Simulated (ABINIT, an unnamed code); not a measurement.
# TlBr (Fm-3m): G0W0 on several meshes in ABINIT, part 2 of 2

Wanted: mesh dependence and cost of G0W0 for TlBr (Fm-3m).

ABINIT 10.8.3; LDA and many-body steps on it, plane waves. Known limits of the many-body steps: not at the basis limit; exchange with frozen shells missing; no spin-orbit coupling; coarse k mesh.

So far. Step 4 (4×4×4): The gap on the mesh goes from 1.96 eV to 3.29 eV, a correction of +1.33 eV. Step 5 (Empty states on the mesh, 2×2×2 mesh, 108 bands): On this mesh the gap is 1.960 eV.

## Step 7: 2×2×2

This step: G0W0 on LDA, plane waves, norm-conserving pseudopotentials.

File run.abi:

```
acell 3*1.0 Angstrom
rprim 
  0.000000000000 3.342041763500 3.342041763500
  3.342041763500 -0.000000000000 3.342041763500
  3.342041763500 3.342041763500 0.000000000000
ntypat 2
znucl 81 35
natom 2
typat 1 2
xred 
  0.000000000000 0.000000000000 0.000000000000
  0.500000000000 0.500000000000 0.500000000000
pp_dirpath "pseudos"
pseudos "Tl.upf, Br.upf"
ecut 27
ngkpt 2 2 2
nshiftk 1
shiftk 0 0 0
kptopt 1
chksymbreak 0
istwfk *1
occopt 1
irdwfk 1
optdriver 4
nband 100
gwcalctyp 0
ecutsigx 27
symsigma 1
nkptgw 2
kptgw 
  0.5000000000 0.0000000000 0.0000000000
  0.0000000000 0.0000000000 0.0000000000
bdgw 
  8 13
  8 13
ecuteps 5.2
irdscr 1
ppmodel 1
indata_prefix "in"
outdata_prefix "out"
tmpdata_prefix "tmp"
```

Command:

```sh
$ OMP_NUM_THREADS=1 mpirun -n 4 abinit run.abi > log
```

What it wrote:

```text
.Version 10.8.3 of ABINIT. v10.8.2 released Aug 2026.

 Symmetries : space group Fm -3 m (#225); Bravais cF (face-center cubic)
[... echo of the input left out ...]
== DATASET  1 ==================================================================
-   mpi_nproc: 4, omp_nthreads: 1 (-1 if OMP is not activated)

--- !DatasetInfo
iteration_state: {dtset: 1, }
dimensions: {natom: 2, nkpt: 3, mband: 100, nsppol: 1, nspinor: 1, nspden: 1, mpw: 3383, }
cutoff_energies: {ecut:  27.0, pawecutdg:  -1.0, }
electrons: {nelect:   2.00000000E+01, charge:   0.00000000E+00, occopt:   1.00000000E+00, tsmear:   1.00000000E-02, }

 SIGMA: Calculation of the GW corrections

 Based on a program developped by R.W. Godby, V. Olevano, G. Onida, and L. Reining.
 Incorporated in ABINIT by V. Olevano, G.-M. Rignanese, and M. Torrent.
.Using double precision arithmetic ; gwpc =  8

[... cell and pseudopotentials left out ...]
--------------------------------------------------------------------------------

 ==== K-mesh for the wavefunctions ====
 Number of points in the irreducible wedge :     3
[... list of points left out ...]
 Together with 48 symmetry operations and time-reversal symmetry
 yields     8 points in the full Brillouin Zone.

 ==== Q-mesh for screening function ====
 Number of points in the irreducible wedge :     3
[... list of points left out ...]
 Together with 48 symmetry operations and time-reversal symmetry
 yields     8 points in the full Brillouin Zone.

 vcoul_init : cutoff-mode = AUXILIARY_FUNCTION
 q-points for optical limit:   1
     1)      0.000010    0.000020    0.000030
 setmesh: FFT mesh size selected  =    45x   45x   45
          total number of points  =        91125

 Number of electrons calculated from density =   20.0000; Expected =   20.0000
[...]
number of omega for Sigma on real axis              0
 max omega for Sigma on real axis  [eV]           0.00
 zcut for avoiding poles [eV]                     0.10

 EPSILON^-1 parameters (SCR file):
 dimension of the eps^-1 matrix on file            283
 dimension of the eps^-1 matrix used               283
 number of plane-waves for wavefunctions          3383
 number of bands                                   100
 number of q-points in IBZ                           3
 number of frequencies                               2
 number of real frequencies                          1
 number of imag frequencies                          1

 matrix elements of self-energy operator (all in [eV])

 Perturbative Calculation

--- !SelfEnergy_ee
iteration_state: {dtset: 1, }
kpoint     : [   0.500,    0.000,    0.000, ]
spin       : 1
KS_gap     :    1.960
QP_gap     :    3.070
Delta_QP_KS:    1.110
data: !SigmaeeData |
     Band     E0 <VxcDFT>   SigX SigC(E0)      Z dSigC/dE  Sig(E)    E-E0       E
        8  -0.517 -12.694 -15.938   2.626   0.781  -0.281 -13.176  -0.483  -0.999
        9  -0.517 -12.694 -15.938   2.626   0.781  -0.281 -13.176  -0.483  -0.999
       10   0.887 -13.315 -15.544   1.603   0.792  -0.262 -13.811  -0.496   0.391
[...]
--- !SelfEnergy_ee
iteration_state: {dtset: 1, }
kpoint     : [   0.000,    0.000,    0.000, ]
spin       : 1
KS_gap     :    7.607
QP_gap     :    8.923
Delta_QP_KS:    1.315
data: !SigmaeeData |
     Band     E0 <VxcDFT>   SigX SigC(E0)      Z dSigC/dE  Sig(E)    E-E0       E
[...]
12   6.931 -10.091  -5.916  -3.211   0.809  -0.235  -9.311   0.780   7.711
       13   6.931 -10.091  -5.916  -3.211   0.809  -0.235  -9.311   0.780   7.711

== END DATASET(S) ==============================================================
================================================================================

 -outvars: echo values of variables after computation  --------
           etotal      0.0000000000E+00
            nband         100
             nkpt           3
          spgroup         225
 [... the other variables as echoed above ...]

 Calculation completed.
```

This step gave:

```
G0W0 gap on the points computed              : 3.069 eV
starting gap on the mesh                     : 1.960 eV
k of the valence top                         : 0.5, 0, 0
k of the conduction bottom                   : 0.5, 0, 0
Z at the valence top                         : 0.792
Z at the conduction bottom                   : 0.82
least direct G0W0 gap on the computed points : 3.069 eV
```

Against G0W0 in ABINIT (4×4×4 mesh, 100 bands, screening to 141.5 eV, Godby-Needs plasmon pole), the gap moves by −0.222 eV.

## Step 8: Side by side

```csv
run,mesh,bands,screening cutoff (eV),DFT gap (eV),gap on the mesh (eV),direct (eV),ε∞ used
4×4×4,4×4×4,100,141.5,1.960,3.291,3.291,5.17
2×2×2,2×2×2,100,141.5,1.960,3.069,3.069,9.40
```

## Step 9: Outcome

```
4×4×4        : 3.291 eV
2×2×2        : 3.069 eV
known limits : not at the basis limit; exchange with frozen shells missing; no spin-orbit coupling; coarse k mesh
```

In words: 2×2×2: −0.222 eV against 4×4×4. Bands and cutoff are finite, so the gap is not at the basis limit. The miss can reach some tenths of an eV and take either sign; the mesh is an error of its own. In the G0W0 runs levels were corrected at 2 k points alone, so a gap called «on the mesh» is the least over those, and an edge elsewhere would be missed. Where an edge is built on 6p states of lead, bismuth or thallium, scalar-relativistic gaps usually stand too wide, by a few tenths to over one eV. The norm-conserving file of at least one element keeps a d shell over frozen s and p shells of the same row. Exchange with those shells is missing from the self-energy, an error of 0.3 to 0.9 eV in cases checked, whose sign depends on which edge lies on those atoms. The many-body steps are scalar-relativistic: spin-orbit coupling is not in them.

[Paths, hosts, dates, memory and timing lines, banners, echoed tables and standing remarks are left out of the program output.]

[Logs are printed without paths, hosts, clocks, repeated set-up lines and the standing remarks that a program may print on its own settings, such as how far it seeks lower states.]

[Runs of the session that timed out or met a known fault of the program may be left out.]

[Hosts, paths, dates, database ids (printed as entryN), source tags and the programs' standing remarks are cut or masked in the printed files.]

[G0W0 gaps are taken among the corrected bands and points alone; a level outside them can change the order at an edge.]

[Where the unnamed code stands beside ABINIT at settings called matched, ABINIT's density can come from a denser mesh and the files from another edition; pairs whose starting gaps differed by over 0.03 eV were left out, so agreement reads better than it is.]
